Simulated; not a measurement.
# CdGa2Se4 (I-4): G0W0 under other settings

A base run on CdGa2Se4 (I-4), then changed inputs.

Method: G0W0 on LDA, plane waves, PAW; PAW set soft_1.

## Step 1: The starting structure

The structure is tetragonal, space group I-4 (No. 82). Conventional cell: a = 5.743 Å, b = 5.743 Å, c = 10.730 Å, α = 90.00°, β = 90.00°, γ = 90.00°. Nearest to Cd lie 4 Se at 2.62 Å. Nearest to Ga lie 4 Se at 2.41 Å. Se has 2 Ga at 2.41 Å and 1 Cd at 2.62 Å nearest. Farther neighbours and most contacts between anions are not listed.

Geometry: measured cell, ions relaxed with LDA. The runs that relaxed it are not among those shown.

## Step 2: The base run: 4×4×4 mesh, 450 empty bands, screening to 108 eV, PAW set soft_1 files

G0W0 replaces the xc potential by the self-energy, built once from these orbitals. Only a window of levels is corrected, while the sums run over the empty bands that the input names. This step takes PAW set soft_1 files.

input.yaml reads:

```yaml
crystal:
  lattice:
    - [-2.8715, 2.8715, 5.365]
    - [2.8715, -2.8715, 5.365]
    - [2.8715, 2.8715, -5.365]
  atoms:
    - { symbol: Cd, position: [0.0, 0.0, 0.0] }
    - { symbol: Ga, position: [0.75, 0.25, 0.5] }
    - { symbol: Ga, position: [0.5, 0.5, 0.0] }
    - { symbol: Se, position: [0.3968223944, 0.4127217193, 0.5321185268] }
    - { symbol: Se, position: [0.5872782807, 0.1193968075, -0.0158993249] }
    - { symbol: Se, position: [0.8806031925, 0.8647038676, 0.4678814732] }
    - { symbol: Se, position: [0.1352961324, 0.6031776056, 1.0158993249] }
kpoints:
  mp_grid: { grid: [4, 4, 4] }
hamiltonian:
  xc: lda
  pseudopotentials: { kind: paw, paw: { folder: soft_1 }, xc_functional: pbe }
scf:
  occupations: { method: fixed }
gw:
  n_empty_bands: 450
  ecut_chi: 108
  qp_bands: [v2, c2]
  qp_kpoints: band_edges
  screening: { model: contour_deformation }
```

On the command line:

```bash
> dft run input.yaml --threads 24 --pin off --max-ram 82944MiB --backend cuda --events-out ev --progress --plain --runs-dir out --devices 1 --max-vram 78GiB
```

Numbers of over 12 decimals in the logs are rounded to 6 here.

What it wrote:

```text
GPUs: using 1 of 1 available (devices: 1).
Engine: dft, aarch64-unknown-linux-gnu
Pseudopotentials: kind: paw
Pseudopotential: Cd, paw, valence charge 20, recommended cutoff 420 eV (normal), soft_1/Cd.paw
Pseudopotential: Ga, paw, valence charge 13, recommended cutoff 420 eV (normal), soft_1/Ga.paw
Pseudopotential: Se, paw, valence charge 16, recommended cutoff 420 eV (normal), soft_1/Se.paw
Functional definition: SPW92
  exchange = slater_x
  correlation = pw_c
[...]
Crystal: 7 atoms, lattice volume = 176.949 Å³
Basis set: ecut = 420 eV, 3457 PW (Γ)
Bands: 66, of which v1, the nominal top of the filled ones, is band 55 counted from 1 (54 counted from 0)
Symmetry: 4 space group operations
Space group: I-4 (ITA 82), of the structure as read, at distance tolerance 5.6e-5 Å
k-points: 14 of 64 (time reversal used)
Non-local potential: Cd, projectors of the file, l = 0: 3, l = 1: 2, l = 2: 2, l = 3: 1
Non-local potential: Ga, projectors of the file, l = 0: 2, l = 1: 2, l = 2: 3, l = 3: 1
Non-local potential: Se, projectors of the file, l = 0: 2, l = 1: 2, l = 2: 3, l = 3: 1
PAW form: soft (Blöchl's): semilocal exchange-correlation on the pseudo side does not see the compensation charge
PAW frozen core: Cd, regenerated for the run's functional, and the local potential with it (the file was generated under x = pbe(κ = 0.804, μ = 0.219515), c = pbe(β = 0.066725))
PAW frozen core: Ga, regenerated for the run's functional, and the local potential with it (the file was generated under x = pbe(κ = 0.804, μ = 0.219515), c = pbe(β = 0.066725))
PAW frozen core: Se, regenerated for the run's functional, and the local potential with it (the file was generated under x = pbe(κ = 0.804, μ = 0.219515), c = pbe(β = 0.066725))
PAW one-centre angular grid: Cd, 590 points (default); XC on 64 Gauss nodes
PAW one-centre angular grid: Ga, 590 points (default); XC on 64 Gauss nodes
PAW one-centre angular grid: Se, 590 points (default); XC on 64 Gauss nodes
Initial density: superposition of atomic densities (chi_scale 0.1, normalization cell, long waves kept (reshape's long-wave potential 0.03 eV rms))
Initial wavefunctions: pseudopotential atomic-orbital guess
[...]
Functional: x = slater, c = lda
SCF iter   1: F=—  HF=-37070.924277 eV  |F-HF|=—  |Δ(HF+E_count)|=         —  Δρ=5.37e-2  dr2=5.23e0  ethr=3.10e-3  ⟨swp⟩=4.9  Hψ=2721  notcnv=0  defer=121
preconditioner: auto → Resta (q_TF=auto, 2.520 Å⁻¹)  ε∞=3.3  [insulator: Δε(μ)=1.062 eV  Ē_g=14.433 eV  n_scr=60 (ndim 8)  ℏωp=22.0 eV  f_vac=0.048  ε∞_Penn≈3.3]
SCF iter   2: F=—  HF=-37069.281261 eV  |F-HF|=—  |Δ(HF+E_count)|=    1.64e0  Δρ=2.11e-2  dr2=6.06e-1  ethr=3.10e-3  ⟨swp⟩=2.9  Hψ=1925  notcnv=0  defer=121
SCF iter   3: F=—  HF=-37069.013174 eV  |F-HF|=—  |Δ(HF+E_count)|=   2.68e-1  Δρ=8.61e-3  dr2=1.01e-1  ethr=5.51e-4  ⟨swp⟩=2.1  Hψ=1328  notcnv=0  defer=120
SCF iter   4: F=—  HF=-37068.980268 eV  |F-HF|=—  |Δ(HF+E_count)|=   3.29e-2  Δρ=2.12e-3  dr2=7.83e-3  ethr=9.16e-5  ⟨swp⟩=2.6  Hψ=1502  notcnv=0  defer=126
SCF iter   5: F=—  HF=-37068.978670 eV  |F-HF|=—  |Δ(HF+E_count)|=   1.60e-3  Δρ=8.31e-4  dr2=1.55e-3  ethr=7.12e-6  ⟨swp⟩=2.1  Hψ=1366  notcnv=0  defer=126
SCF iter   6: F=—  HF=-37068.978855 eV  |F-HF|=—  |Δ(HF+E_count)|=   1.85e-4  Δρ=2.53e-4  dr2=1.53e-4  ethr=1.41e-6  ⟨swp⟩=2.0  Hψ=1324  notcnv=0  defer=126
SCF iter   7: F=—  HF=-37068.978873 eV  |F-HF|=—  |Δ(HF+E_count)|=   1.86e-5  Δρ=5.57e-5  dr2=7.00e-6  ethr=1.39e-7  ⟨swp⟩=2.4  Hψ=1602  notcnv=0  defer=71
SCF iter   8: F=—  HF=-37068.978879 eV  |F-HF|=—  |Δ(HF+E_count)|=   5.41e-6  Δρ=1.87e-5  dr2=5.76e-7  ethr=6.37e-9  ⟨swp⟩=2.0  Hψ=1586  notcnv=0  defer=62
SCF iter   9: F=-37068.978878 eV  HF=-37068.978878 eV  |F-HF|=2.37e-8  |Δ(HF+E_count)|=   3.99e-7  Δρ=5.68e-6  dr2=5.96e-8  ethr=9.09e-11  ⟨swp⟩=10.9  Hψ=4193  notcnv=0
SCF 1 converged in 9 iterations: F = -37068.978878 eV  dr2 = 5.96e-8
[...]
NSCF: frozen V_eff on 14 k-points
[...]
SCF converged after 9 iterations
[...]
gw.qp_kpoints: band_edges: 12 of 14 stored k-points solved, in 1 pass; an edge of the gap read off the rows below is read off those points alone
    valence top: of the k-points left out ik 8 came nearest to being solved in a further pass, in band 55 (counted from 1, as in the quasiparticle table): it holds the edge there only if its correction is more favourable than any solved in that band by at least 0.599 eV; those differ by 0.080 eV
    conduction bottom: of the k-points left out ik 8 came nearest to being solved in a further pass, in band 56 (counted from 1, as in the quasiparticle table): it holds the edge there only if its correction is more favourable than any solved in that band by at least 1.252 eV; those differ by 0.149 eV
    ik  band        ε_KS         Σx   Σc(E_QP)       V_xc       Z   E_QP_lin       E_QP  E_QP is
     0    54      6.4454   -18.6499     1.6205   -16.6224  0.7576     6.0348     6.0383  root
     0    55      6.4454   -18.6499     1.6205   -16.6224  0.7576     6.0348     6.0383  root
     0    56      7.7320   -10.3393    -3.4168   -14.4087  0.7858     8.3925     8.3845  root
     0    57      9.3194    -8.9819    -3.8564   -13.4376  0.7780     9.9267     9.9186  root
     1    54      5.7909   -17.2540     1.9166   -14.8693  0.7458     5.3170     5.3228  root
     1    55      6.2771   -18.3631     1.7324   -16.2001  0.7541     5.8424     5.8465  root
     1    56      9.2225   -11.0927    -3.7605   -15.5410  0.7694     9.9214     9.9103  root
     1    57      9.4475    -8.3706    -3.8763   -12.7982  0.7818    10.0055     9.9988  root
[...]
13    54      5.5936   -17.4297     2.0726   -14.8700  0.7428     5.0999     5.1065  root
    13    55      5.5936   -17.4297     2.0726   -14.8700  0.7428     5.0999     5.1065  root
    13    56      8.9140    -9.1314    -3.7452   -13.4625  0.7815     9.5071     9.4998  root
    13    57      9.0677    -9.6145    -3.7858   -14.0394  0.7769     9.7159     9.7067  root
```

Run time: 26 s. Hardware: 1 × NVIDIA GB200 (shared by 2 runs) with 24 threads of Arm Neoverse V2, shared host; peak memory 2.3 GiB.

Numbers from this step:

```yaml
bands_summed: 505
rpa_eps_infinity_on_this_mesh_eigenvalues: 7.954, 8.292, 8.292
plane_waves_in_the_screening_matrix: 437
q_points_in_the_mesh: 64
g0w0_gap_on_the_mesh: 2.346 eV
k_of_the_valence_top: 0, 0, 0
k_of_the_conduction_bottom: 0, 0, 0
starting_gap_on_the_mesh: 1.287 eV
z_at_the_valence_top: 0.7576
z_at_the_conduction_bottom: 0.7858
least_direct_g0w0_gap_on_the_computed_points: 2.346 eV
```

The gap on the mesh goes from 1.29 eV to 2.35 eV, a correction of +1.06 eV. Between the two edge states, bare exchange in place of the xc potential would open the gap by 6.10 eV, and correlation takes back 5.04 eV.

## Step 3: Variant: norm-conserving files, smooth pair densities

This step: G0W0 on LDA, plane waves, norm-conserving pseudopotentials.

input.yaml: that of step 2 with these lines changed.

```diff
@@ -17,3 +17,3 @@
   xc: lda
-  pseudopotentials: { kind: paw, paw: { folder: soft_1 }, xc_functional: pbe }
+  pseudopotentials: { kind: nc }
 scf:
@@ -21,4 +21,4 @@
 gw:
-  n_empty_bands: 450
-  ecut_chi: 108
+  n_empty_bands: 287
+  ecut_chi: 80
   qp_bands: [v2, c2]
@@ -26 +26,2 @@
   screening: { model: contour_deformation }
+  pair_densities: pseudo
```

What it wrote:

```text
GPUs: using 1 of 1 available (devices: 1).
[...]
Crystal: 7 atoms, lattice volume = 176.949 Å³
Basis set: ecut = 1387.780699 eV, 20793 PW (Γ)
Bands: 66, of which v1, the nominal top of the filled ones, is band 55 counted from 1 (54 counted from 0)
Symmetry: 4 space group operations
[...]
k-points: 14 of 64 (time reversal used)
[...]
SCF iter   1: F=—  HF=-22122.391687 eV  |F-HF|=—  |Δ(HF+E_count)|=         —  Δρ=6.00e-2  dr2=7.34e0  ethr=3.10e-3  ⟨swp⟩=6.0  Hψ=3604  notcnv=0  defer=113
[...]
SCF iter   8: F=-22119.781573 eV  HF=-22119.781573 eV  |F-HF|=9.54e-9  |Δ(HF+E_count)|=   1.99e-7  Δρ=4.80e-6  dr2=3.46e-8  ethr=9.09e-11  ⟨swp⟩=14.4  Hψ=4847  notcnv=0
SCF 1 converged in 8 iterations: F = -22119.781573 eV  dr2 = 3.46e-8
[...]
NSCF: frozen V_eff on 14 k-points
[...]
G₀W₀ screening: q 1/14
[... further progress lines ...]
[...]
SCF converged after 8 iterations
Free energy (F): -22119.781573 eV
[...]
Internal energy: -22119.781573 eV  (E = F + TS)
E sigma→0 (E₀):  -22119.781573 eV
Fermi energy:    7.251958 eV
[...]
0    54      7.2520   -17.8961     2.2373   -14.8406  0.7603     6.4155     6.4338  root
     0    55      7.2520   -17.8961     2.2373   -14.8406  0.7603     6.4155     6.4338  root
     0    56      8.5269    -9.6526    -3.0999   -13.0181  0.7868     8.7936     8.7925  root
     0    57     10.1170    -8.0936    -3.6161   -12.1005  0.7791    10.5108    10.5077  root
     1    54      6.6003   -16.7949     2.4730   -13.4853  0.7478     5.7405     5.7637  root
     1    55      7.0847   -17.7210     2.3465   -14.5337  0.7567     6.2232     6.2438  root
     1    56     10.0178   -10.4140    -3.2922   -13.8989  0.7708    10.2112    10.2105  root
     1    57     10.2479    -7.5392    -3.6552   -11.5752  0.7827    10.6318    10.6288  root
[...]
13    54      6.4021   -17.0515     2.6388   -13.5500  0.7448     5.5134     5.5394  root
    13    55      6.4021   -17.0515     2.6388   -13.5500  0.7448     5.5134     5.5394  root
    13    56      9.7117    -8.1175    -3.5493   -12.0772  0.7824    10.1253    10.1220  root
    13    57      9.8629    -8.7056    -3.5170   -12.5565  0.7777    10.1990    10.1969  root
```

The job ended after 29 s (1 × NVIDIA GB200 (shared by 2 runs) with 24 threads; peak memory 4.3 GiB).

The G0W0 gap on the mesh is 2.359 eV.

Against the base:

```csv
setting,base,variant
files,PAW set soft_1,norm-conserving
empty bands,450,287
screening cutoff (eV),108,80
pair densities,-,pseudo
```

```csv
quantity,variant,base
starting gap on the mesh,1.275,1.287
G0W0 gap on the mesh,2.359,2.346
least direct G0W0 gap on the computed points,2.359,2.346
Z at the valence top,0.760,0.758
Z at the conduction bottom,0.787,0.786
```

## Step 4: Variant: coarser q mesh

This step: G0W0 on LDA, plane waves, PAW; PAW set soft_1.

input.yaml: that of step 3 with these lines changed.

```diff
@@ -17,3 +17,3 @@
   xc: lda
-  pseudopotentials: { kind: nc }
+  pseudopotentials: { kind: paw, paw: { folder: soft_1 }, xc_functional: pbe }
 scf:
@@ -21,4 +21,4 @@
 gw:
-  n_empty_bands: 287
-  ecut_chi: 80
+  n_empty_bands: 401
+  ecut_chi: 100
   qp_bands: [v2, c2]
@@ -26,2 +26,2 @@
   screening: { model: contour_deformation }
-  pair_densities: pseudo
+  q_mesh: [2, 2, 2]
```

What it wrote:

```text
GPUs: using 1 of 1 available (devices: 1).
[...]
Crystal: 7 atoms, lattice volume = 176.949 Å³
Basis set: ecut = 420 eV, 3457 PW (Γ)
Bands: 66, of which v1, the nominal top of the filled ones, is band 55 counted from 1 (54 counted from 0)
Symmetry: 4 space group operations
[...]
k-points: 14 of 64 (time reversal used)
[...]
SCF iter   1: F=—  HF=-37070.924277 eV  |F-HF|=—  |Δ(HF+E_count)|=         —  Δρ=5.37e-2  dr2=5.23e0  ethr=3.10e-3  ⟨swp⟩=4.9  Hψ=2721  notcnv=0  defer=121
[...]
SCF iter   9: F=-37068.978878 eV  HF=-37068.978878 eV  |F-HF|=2.37e-8  |Δ(HF+E_count)|=   3.99e-7  Δρ=5.68e-6  dr2=5.96e-8  ethr=9.09e-11  ⟨swp⟩=10.9  Hψ=4193  notcnv=0
SCF 1 converged in 9 iterations: F = -37068.978878 eV  dr2 = 5.96e-8
[...]
SCF converged after 9 iterations
[...]
0    54      6.4454   -18.9166     1.9211   -16.6224  0.7474     6.0683     6.0723  root
     0    55      6.4454   -18.9166     1.9211   -16.6224  0.7474     6.0683     6.0723  root
     0    56      7.7320    -9.8272    -3.8863   -14.4087  0.7708     8.4428     8.4272  root
     0    57      9.3194    -8.8223    -4.0205   -13.4376  0.7668     9.9257     9.9143  root
     1    54      5.7909   -17.3949     2.0972   -14.8693  0.7383     5.3565     5.3625  root
     1    55      6.2771   -18.6211     2.0263   -16.2001  0.7441     5.8778     5.8825  root
     1    56      9.2225   -10.8933    -3.9444   -15.5410  0.7598     9.9428     9.9258  root
     1    57      9.4475    -8.2254    -4.0314   -12.7982  0.7706     9.9980     9.9888  root
[...]
13    54      5.5936   -17.6074     2.2867   -14.8700  0.7346     5.1360     5.1430  root
    13    55      5.5936   -17.6074     2.2867   -14.8700  0.7346     5.1360     5.1430  root
    13    56      8.9140    -8.9722    -3.9105   -13.4625  0.7697     9.5042     9.4938  root
    13    57      9.0677    -9.4528    -3.9508   -14.0394  0.7658     9.7166     9.7034  root
```

It took 6.2 s on 1 × NVIDIA GB200 (shared by 2 runs) with 24 threads; peak memory 2.1 GiB; 27 s of CPU time.

Against the base:

```csv
setting,base,variant
empty bands,450,401
screening cutoff (eV),108,100
q mesh,-,"[2, 2, 2]"
```

```csv
quantity,variant,base
starting gap on the mesh,1.287,1.287
G0W0 gap on the mesh,2.355,2.346
least direct G0W0 gap on the computed points,2.355,2.346
Z at the valence top,0.747,0.758
Z at the conduction bottom,0.771,0.786
```

## Step 5: Results

```
base                                         : 2.35 eV, 26 s
norm-conserving files, smooth pair densities : 2.36 eV, 29 s
coarser q mesh                               : 2.35 eV, 6.2 s
```

**Reading.** Norm-conserving files, smooth pair densities: the gap moves by +0.01 eV (the plane-wave cutoff goes from 420 to 1387.78 eV). The variant differs from the base in files, empty bands, screening cutoff and pair densities together, so the change can't be laid to one of them. Coarser q mesh: the gap moves by +0.01 eV and the time by a factor of 0.24; such settings are too crude to quote. The variant differs from the base in empty bands, screening cutoff and q mesh together, so the change can't be laid to one of them. All runs here use a coarse mesh and modest cutoffs; they test settings and are not final values. The many-body steps are scalar-relativistic: spin-orbit coupling is not in them.

[Paths, hosts, dates, memory and timing lines, banners, echoed tables and standing remarks are left out of the program output.]

[Logs are printed without paths, hosts, clocks, repeated set-up lines and the standing remarks that a program may print on its own settings, such as how far it seeks lower states.]

[Runs of the session that timed out or met a known fault of the program may be left out.]

[Cells called generated may have been cut or substituted from an entry of the Crystallography Open Database or the Materials Project.]

[Hosts, paths, dates, database ids (printed as entryN), source tags and the programs' standing remarks are cut or masked in the printed files.]
